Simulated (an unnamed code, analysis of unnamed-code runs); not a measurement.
# Y4S3N2 (C2/m), nudged elastic band: H transfer from N to N (q = +1), part 2 of 3

Aim: the barrier of one jump in Y4S3N2 (C2/m) at charge +1: H transfer from N to N. The model is a cell of 108 host atoms with 1 H put in; H is the atom that moves.

unnamed code; plane-wave PAW DFT, PBEsol; nudged elastic band between two relaxed defect structures at fixed charge in a uniform background.

So far. Step 2 (Relaxation of the start point, charge +1): Among the atoms that came to bonding distance: N90–H109 1.05 Å (from 2.02). Step 3 (Relaxation of the end point, charge +1): Among the atoms that came to bonding distance: N62–H109 1.05 Å (from 2.02).

### 4. Nudged elastic band, charge +1

3 movable images are laid between the ends on a pair-potential path, which keeps atoms from colliding in the first guess. Each image feels the true force across the path and a spring force along it. The highest image is set to climb to the top of the path.

This step: plane-wave PAW DFT, PBEsol; nudged elastic band between two relaxed defect structures at fixed charge in a uniform background.

qp1_c108k1s.neb/input.yaml reads:

```yaml
crystal:
  lattice:
    - [0.0, -11.37446657, 0.0]
    - [-12.77813411, -3.79148886, 0.02476517]
    - [-0.65688509, -3.79148886, -15.28259504]
  atoms:
    - { symbol: "Y", position: [0.25268987, 0.06421652, 0.1747314] }
    - { symbol: "Y", position: [0.07985509, 0.43511312, 0.32398159] }
    - { symbol: "Y", position: [0.14617851, 0.13452744, 0.42723207] }
    - { symbol: "Y", position: [0.18720979, 0.36292692, 0.07211472] }
    - { symbol: S, position: [-0.00074596, -0.00071019, -0.00062266] }
    - { symbol: S, position: [0.05708561, 0.21728564, 0.10760758] }
    - { symbol: S, position: [0.27366137, 0.28234893, 0.39309663] }
    - { symbol: "N", position: [0.21411342, 0.03578164, 0.31903674] }
    - { symbol: "N", position: [0.11799215, 0.4632187, 0.18025495] }
    - { symbol: "Y", position: [0.25285604, 0.06427857, 0.67574669] }
    - { symbol: "Y", position: [0.08053392, 0.43330818, 0.82629286] }
    - { symbol: "Y", position: [0.14414893, 0.13546484, 0.92792696] }
    - { symbol: "Y", position: [0.18764638, 0.36383704, 0.57194251] }
    - { symbol: S, position: [-0.00126078, 2.763e-05, 0.49953846] }
    - { symbol: S, position: [0.05631346, 0.2181727, 0.60862017] }
    - { symbol: S, position: [0.27466567, 0.2812422, 0.89197822] }
    - { symbol: "N", position: [0.2139995, 0.03569842, 0.81950696] }
    - { symbol: "N", position: [0.11864438, 0.46369759, 0.68135948] }
    - { symbol: "Y", position: [0.25247277, 0.56459814, 0.17526275] }
    - { symbol: "Y", position: [0.0796835, 0.93438765, 0.32353801] }
    - { symbol: "Y", position: [0.14467188, 0.63618032, 0.4275864] }
    - { symbol: "Y", position: [0.18727522, 0.86328608, 0.07131737] }
    - { symbol: S, position: [-0.00093584, 0.49930954, -2.528e-05] }
    - { symbol: S, position: [0.0572772, 0.71718755, 0.10748708] }
    - { symbol: S, position: [0.2745654, 0.78179406, 0.39190047] }
    - { symbol: "N", position: [0.2137447, 0.53604558, 0.3196663] }
    - { symbol: "N", position: [0.1180674, 0.96299663, 0.17970403] }
    - { symbol: "Y", position: [0.25159744, 0.56523507, 0.67672882] }
    - { symbol: "Y", position: [0.07948834, 0.93449701, 0.82416526] }
    - { symbol: "Y", position: [0.14410097, 0.63604994, 0.92884331] }
    - { symbol: "Y", position: [0.18679996, 0.86534555, 0.57092636] }
    - { symbol: S, position: [-0.00224931, 0.50008541, 0.50139456] }
    - { symbol: S, position: [0.05793404, 0.71881351, 0.60833395] }
    - { symbol: S, position: [0.27506728, 0.78108871, 0.89104226] }
    - { symbol: "N", position: [0.21367255, 0.53532651, 0.82054077] }
    - { symbol: "N", position: [0.11782375, 0.96383734, 0.67991025] }
    - { symbol: "Y", position: [0.58582779, 0.06443898, 0.17488625] }
    - { symbol: "Y", position: [0.41273491, 0.4347128, 0.32418271] }
    - { symbol: "Y", position: [0.47797484, 0.13605657, 0.42748228] }
    - { symbol: "Y", position: [0.52057165, 0.36291742, 0.0717771] }
    - { symbol: S, position: [0.33263269, -0.00047356, -0.00051474] }
    - { symbol: S, position: [0.39069854, 0.2172632, 0.10745872] }
    - { symbol: S, position: [0.60752804, 0.28244027, 0.39318751] }
    - { symbol: "N", position: [0.54720761, 0.03616924, 0.31924964] }
    - { symbol: "N", position: [0.45142378, 0.46310043, 0.18007475] }
    - { symbol: "Y", position: [0.58525853, 0.06410231, 0.67574012] }
    - { symbol: "Y", position: [0.41107435, 0.43333044, 0.82630518] }
    - { symbol: "Y", position: [0.47841625, 0.13550653, 0.92792423] }
    - { symbol: "Y", position: [0.51955402, 0.36386039, 0.57196826] }
    - { symbol: S, position: [0.33290101, -2.706e-05, 0.49973122] }
    - { symbol: S, position: [0.39018151, 0.21796449, 0.60828388] }
    - { symbol: S, position: [0.60881771, 0.28241099, 0.89064086] }
    - { symbol: "N", position: [0.54722364, 0.0356878, 0.81951575] }
    - { symbol: "N", position: [0.44924639, 0.46369576, 0.68138908] }
    - { symbol: "Y", position: [0.5856023, 0.56439078, 0.17508051] }
    - { symbol: "Y", position: [0.41327532, 0.93450217, 0.3236279] }
    - { symbol: "Y", position: [0.47769933, 0.63615818, 0.42747585] }
    - { symbol: "Y", position: [0.52066377, 0.86335512, 0.07134259] }
    - { symbol: S, position: [0.33263676, 0.49938182, -1.821e-05] }
    - { symbol: S, position: [0.39087044, 0.717094, 0.10706211] }
    - { symbol: S, position: [0.60760748, 0.78187623, 0.39196315] }
    - { symbol: "N", position: [0.5472008, 0.53616259, 0.31944667] }
    - { symbol: "N", position: [0.45145902, 0.96303049, 0.17977682] }
    - { symbol: "Y", position: [0.57056168, 0.56966224, 0.67814458] }
    - { symbol: "Y", position: [0.41274802, 0.93442681, 0.82453713] }
    - { symbol: "Y", position: [0.4769391, 0.63638034, 0.92894591] }
    - { symbol: "Y", position: [0.52091771, 0.86375983, 0.57136236] }
    - { symbol: S, position: [0.33215973, 0.50018335, 0.50047144] }
    - { symbol: S, position: [0.38836667, 0.71875517, 0.60830232] }
    - { symbol: S, position: [0.60825197, 0.78098501, 0.89146074] }
    - { symbol: "N", position: [0.54698449, 0.53595894, 0.81945302] }
    - { symbol: "N", position: [0.45148493, 0.96286085, 0.68005816] }
    - { symbol: "Y", position: [0.91918024, 0.06418761, 0.17467154] }
    - { symbol: "Y", position: [0.74547937, 0.43506787, 0.32380948] }
    - { symbol: "Y", position: [0.81079267, 0.13447526, 0.42715622] }
    - { symbol: "Y", position: [0.85396718, 0.36285207, 0.07166792] }
    - { symbol: S, position: [0.66610334, -0.00056223, -0.00051794] }
    - { symbol: S, position: [0.72402941, 0.21719351, 0.10723732] }
    - { symbol: S, position: [0.94121277, 0.28137301, 0.39216664] }
    - { symbol: "N", position: [0.88057847, 0.03576171, 0.31894905] }
    - { symbol: "N", position: [0.78423775, 0.46303805, 0.17994057] }
    - { symbol: "Y", position: [0.91881983, 0.06383347, 0.67579455] }
    - { symbol: "Y", position: [0.74514105, 0.43761106, 0.82390892] }
    - { symbol: "Y", position: [0.81123173, 0.13574802, 0.92763558] }
    - { symbol: "Y", position: [0.85966394, 0.35410449, 0.56343603] }
    - { symbol: S, position: [0.6657046, -0.00027844, 0.49971911] }
    - { symbol: S, position: [0.72357776, 0.21809173, 0.60858188] }
    - { symbol: S, position: [0.94066949, 0.28235475, 0.89062529] }
    - { symbol: "N", position: [0.88053154, 0.03552757, 0.81944006] }
    - { symbol: "N", position: [0.78488157, 0.46705101, 0.67504061] }
    - { symbol: "Y", position: [0.91903218, 0.56434792, 0.17523689] }
    - { symbol: "Y", position: [0.74599203, 0.93445578, 0.32359117] }
    - { symbol: "Y", position: [0.81128801, 0.63657066, 0.42688062] }
    - { symbol: "Y", position: [0.85393422, 0.86322205, 0.07137359] }
    - { symbol: S, position: [0.6665652, 0.4987815, -0.00172304] }
    - { symbol: S, position: [0.72407377, 0.71696575, 0.10707946] }
    - { symbol: S, position: [0.94136752, 0.78183031, 0.391912] }
    - { symbol: "N", position: [0.88051975, 0.53552707, 0.31950191] }
    - { symbol: "N", position: [0.7845962, 0.96295188, 0.17973884] }
    - { symbol: "Y", position: [0.92875037, 0.56965047, 0.67816532] }
    - { symbol: "Y", position: [0.74597318, 0.93436389, 0.82433314] }
    - { symbol: "Y", position: [0.81099024, 0.63636389, 0.92895418] }
    - { symbol: "Y", position: [0.85334766, 0.86388785, 0.57127088] }
    - { symbol: S, position: [0.66591229, 0.50009335, 0.5013645] }
    - { symbol: S, position: [0.7243006, 0.71583558, 0.6078599] }
    - { symbol: S, position: [0.94165086, 0.78106495, 0.89101997] }
    - { symbol: "N", position: [0.8806561, 0.53592718, 0.81944986] }
    - { symbol: "N", position: [0.78435834, 0.96302944, 0.67992732] }
    - { symbol: H, position: [0.78484935, 0.52077106, 0.62129162] }
total_charge: 1
basis:
  ecutwfc: 420
  xc_grid: 2
hamiltonian:
  xc: pbesol
kpoints:
  mp_grid: { grid: [1, 1, 1], shift: [0.25, 0.25, 0.25] }
scf:
  occupations: { method: fixed }
  max_iter: 120
output:
  forces: true
neb:
  images: 3
  f_tol: 0.04
  climbing: true
  initial_path: idpp
  max_iterations: 45
  order_check: false
  final_atoms:
    - { symbol: "Y", position: [0.25242631, 0.0643685, 0.1751636] }
    - { symbol: "Y", position: [0.08032433, 0.43363703, 0.32259667] }
    - { symbol: "Y", position: [0.14511994, 0.13351796, 0.4283874] }
    - { symbol: "Y", position: [0.18783801, 0.36280498, 0.07047959] }
    - { symbol: S, position: [-0.00071179, -0.00068265, -0.00013432] }
    - { symbol: S, position: [0.0568364, 0.21776933, 0.10829299] }
    - { symbol: S, position: [0.27401971, 0.28005147, 0.39096895] }
    - { symbol: "N", position: [0.21409977, 0.03500657, 0.3194224] }
    - { symbol: "N", position: [0.1182692, 0.46352066, 0.17879218] }
    - { symbol: "Y", position: [0.25226215, 0.06446331, 0.67577546] }
    - { symbol: "Y", position: [0.07944658, 0.43426136, 0.82408498] }
    - { symbol: "Y", position: [0.14465587, 0.13555045, 0.92800901] }
    - { symbol: "Y", position: [0.18726387, 0.36267122, 0.57175567] }
    - { symbol: S, position: [-0.00094853, -0.00113191, 0.49958132] }
    - { symbol: S, position: [0.05738905, 0.21702997, 0.60740337] }
    - { symbol: S, position: [0.2746508, 0.28166779, 0.89186947] }
    - { symbol: "N", position: [0.21386217, 0.03583785, 0.81962902] }
    - { symbol: "N", position: [0.11818269, 0.46280683, 0.67967478] }
    - { symbol: "Y", position: [0.25138513, 0.56554406, 0.17305302] }
    - { symbol: "Y", position: [0.07906626, 0.93457315, 0.3235636] }
    - { symbol: "Y", position: [0.14427142, 0.63501831, 0.42740184] }
    - { symbol: "Y", position: [0.18777394, 0.86337784, 0.07139688] }
    - { symbol: S, position: [-0.00070823, 0.49947081, -0.00063672] }
    - { symbol: S, position: [0.05726498, 0.71760413, 0.10735958] }
    - { symbol: S, position: [0.27568785, 0.78061567, 0.3906589] }
    - { symbol: "N", position: [0.2132714, 0.53515452, 0.31797355] }
    - { symbol: "N", position: [0.11793068, 0.96314056, 0.17982373] }
    - { symbol: "Y", position: [0.25207607, 0.56374322, 0.67534927] }
    - { symbol: "Y", position: [0.079234, 0.93461784, 0.82462201] }
    - { symbol: "Y", position: [0.14471368, 0.63592336, 0.92721877] }
    - { symbol: "Y", position: [0.18576375, 0.86433255, 0.57211011] }
    - { symbol: S, position: [-0.00022054, 0.49866139, 0.49886791] }
    - { symbol: S, position: [0.05827666, 0.71650909, 0.60624036] }
    - { symbol: S, position: [0.27484077, 0.78157225, 0.89172063] }
    - { symbol: "N", position: [0.21393168, 0.53563162, 0.81909019] }
    - { symbol: "N", position: [0.11782847, 0.96305638, 0.68029862] }
    - { symbol: "Y", position: [0.58595124, 0.06448969, 0.17499257] }
    - { symbol: "Y", position: [0.40318562, 0.42916114, 0.32113197] }
    - { symbol: "Y", position: [0.47857516, 0.13493477, 0.42806624] }
    - { symbol: "Y", position: [0.52095853, 0.36249793, 0.07035678] }
    - { symbol: S, position: [0.3326633, -0.0004433, -3.248e-05] }
    - { symbol: S, position: [0.39027823, 0.2177991, 0.10831818] }
    - { symbol: S, position: [0.60762469, 0.28296138, 0.39149234] }
    - { symbol: "N", position: [0.54758258, 0.03579378, 0.31940885] }
    - { symbol: "N", position: [0.45128218, 0.46294176, 0.17986538] }
    - { symbol: "Y", position: [0.58595493, 0.0643669, 0.67574374] }
    - { symbol: "Y", position: [0.41289019, 0.43450749, 0.82410886] }
    - { symbol: "Y", position: [0.47799637, 0.13561952, 0.9279612] }
    - { symbol: "Y", position: [0.52065814, 0.36225997, 0.57248652] }
    - { symbol: S, position: [0.33320324, -0.00119417, 0.4997613] }
    - { symbol: S, position: [0.39058395, 0.21698985, 0.60740627] }
    - { symbol: S, position: [0.60785049, 0.28188882, 0.89227138] }
    - { symbol: "N", position: [0.54733169, 0.03588584, 0.81960219] }
    - { symbol: "N", position: [0.45142218, 0.46332488, 0.67983537] }
    - { symbol: "Y", position: [0.58680182, 0.56124655, 0.17538202] }
    - { symbol: "Y", position: [0.41311543, 0.93500016, 0.32353244] }
    - { symbol: "Y", position: [0.47226707, 0.64469304, 0.43591563] }
    - { symbol: "Y", position: [0.52069623, 0.86308701, 0.07169526] }
    - { symbol: S, position: [0.33285537, 0.49954647, -0.00063566] }
    - { symbol: S, position: [0.39123131, 0.71651768, 0.10871954] }
    - { symbol: S, position: [0.60837894, 0.78070394, 0.39069925] }
    - { symbol: "N", position: [0.54707978, 0.53174266, 0.32423884] }
    - { symbol: "N", position: [0.45138109, 0.9633511, 0.17987849] }
    - { symbol: "Y", position: [0.58646748, 0.56379381, 0.67550804] }
    - { symbol: "Y", position: [0.41275226, 0.9346448, 0.82466655] }
    - { symbol: "Y", position: [0.47796609, 0.63598982, 0.92766617] }
    - { symbol: "Y", position: [0.52111688, 0.86436291, 0.57217706] }
    - { symbol: S, position: [0.33416823, 0.4987637, 0.49795541] }
    - { symbol: S, position: [0.39071796, 0.7174665, 0.6071555] }
    - { symbol: S, position: [0.60789052, 0.78167077, 0.89212588] }
    - { symbol: "N", position: [0.54769677, 0.53581413, 0.81939765] }
    - { symbol: "N", position: [0.45134603, 0.96307696, 0.68038143] }
    - { symbol: "Y", position: [0.91918511, 0.06440078, 0.17480724] }
    - { symbol: "Y", position: [0.76141337, 0.42914999, 0.32114005] }
    - { symbol: "Y", position: [0.81103626, 0.13504424, 0.42798555] }
    - { symbol: "Y", position: [0.85497664, 0.36247897, 0.0703669] }
    - { symbol: S, position: [0.66581589, -0.0005827, -0.00012683] }
    - { symbol: S, position: [0.72365683, 0.21787485, 0.10788511] }
    - { symbol: S, position: [0.94353549, 0.28010917, 0.39101499] }
    - { symbol: "N", position: [0.88043356, 0.03598984, 0.31927742] }
    - { symbol: "N", position: [0.78491147, 0.46291064, 0.17986819] }
    - { symbol: "Y", position: [0.91865641, 0.0643371, 0.67570639] }
    - { symbol: "Y", position: [0.74631376, 0.43446649, 0.82427597] }
    - { symbol: "Y", position: [0.81126528, 0.13548268, 0.92799044] }
    - { symbol: "Y", position: [0.85419991, 0.36269757, 0.57187935] }
    - { symbol: S, position: [0.66623455, -0.00089696, 0.4996006] }
    - { symbol: S, position: [0.7243259, 0.21695198, 0.60736793] }
    - { symbol: S, position: [0.9410423, 0.28177205, 0.8923035] }
    - { symbol: "N", position: [0.88047166, 0.03580521, 0.81956252] }
    - { symbol: "N", position: [0.7847328, 0.46268055, 0.67990272] }
    - { symbol: "Y", position: [0.9208669, 0.5655145, 0.17303465] }
    - { symbol: "Y", position: [0.74668944, 0.93473342, 0.32359147] }
    - { symbol: "Y", position: [0.81239079, 0.63497854, 0.42738319] }
    - { symbol: "Y", position: [0.85351171, 0.86333674, 0.07141297] }
    - { symbol: S, position: [0.66534294, 0.50010143, 0.00107717] }
    - { symbol: S, position: [0.72310757, 0.71645319, 0.1087133] }
    - { symbol: S, position: [0.94177829, 0.78086, 0.39103542] }
    - { symbol: "N", position: [0.88266638, 0.53515859, 0.31794456] }
    - { symbol: "N", position: [0.78470304, 0.96314772, 0.17982142] }
    - { symbol: "Y", position: [0.919196, 0.5641475, 0.67514815] }
    - { symbol: "Y", position: [0.74609498, 0.93439829, 0.82445866] }
    - { symbol: "Y", position: [0.81135454, 0.63592288, 0.92755886] }
    - { symbol: "Y", position: [0.85396151, 0.86278265, 0.57185685] }
    - { symbol: S, position: [0.66603895, 0.49876097, 0.4979996] }
    - { symbol: S, position: [0.72438273, 0.71641985, 0.60616343] }
    - { symbol: S, position: [0.94121795, 0.78159392, 0.89190023] }
    - { symbol: "N", position: [0.88049634, 0.5357636, 0.81925927] }
    - { symbol: "N", position: [0.78473296, 0.9626679, 0.68008583] }
    - { symbol: H, position: [0.54711142, 0.47806043, 0.37804448] }
```

The run is started by

```console
$ dft run input.yaml --threads 32 --pin off --max-ram 84787MiB --backend cuda --events-out ev --progress --plain --runs-dir out --max-vram 78GiB
```

Run time: 68 s. Hardware: 1 × NVIDIA GB200 with 32 threads of Arm Neoverse V2, shared host; peak memory 3.3 GiB; 5.1 min of CPU time.

Images along the path:

| image | path (Å) | energy (eV) | H109: x, y, z (Å) |
| --- | --- | --- | --- |
| 0 | 0.000 | 0.0000 | -7.063, -13.257, -9.482 |
| 1 | 2.642 | 1.7140 | -9.154, -12.047, -8.570 |
| 2 | 5.283 | 1.5010 | -8.823, -9.538, -8.830 |
| 3 | 7.925 | 2.1390 | -6.708, -9.890, -7.616 |
| 4 | 9.939 | 0.0000 | -6.357, -9.469, -5.766 |

Read from the output:

```yaml
free_energy: -223345.4853 eV
barrier_forward: 2.139 eV
barrier_backward: 2.139 eV
end_less_start: -2.05e-5 eV
hop_length: 5.354 Å
```

Track of the atom that was set to move:

| image | x (Å) | y (Å) | z (Å) | nearest neighbour | distance (Å) |
| --- | --- | --- | --- | --- | --- |
| 0 | -7.063 | -13.26 | -9.482 | N | 1.049 |
| 1 | -9.154 | -12.05 | -8.57 | S | 1.416 |
| 2 | -8.823 | -9.538 | -8.83 | S | 1.374 |
| 3 | -6.708 | -9.89 | -7.616 | S | 1.421 |
| 4 | -6.357 | -9.469 | -5.766 | N | 1.05 |

The band met its tolerance of 0.04 eV/Å after 35 iterations, with image 3 on top (the start counts as 0). H109, which moves farthest between the ends, has 1 N at 1.05 Å nearest at the start and 1 S at 1.42 Å at the top. The path has 2 maxima, and only the highest was climbed; it lies 0.64 eV above the dip at image 2. In at least one step between neighbouring images a covalent bond changes partner or an atom goes far. The images sample such a step coarsely, so the top may lie higher.

(Part 2 of 3 ends here.)

[Logs are printed without paths, hosts, clocks, repeated set-up lines and the standing remarks that a program may print on its own settings, such as how far it seeks lower states.]

[Hosts, paths, dates, database ids (printed as entryN), source tags and the programs' standing remarks are cut or masked in the printed files.]
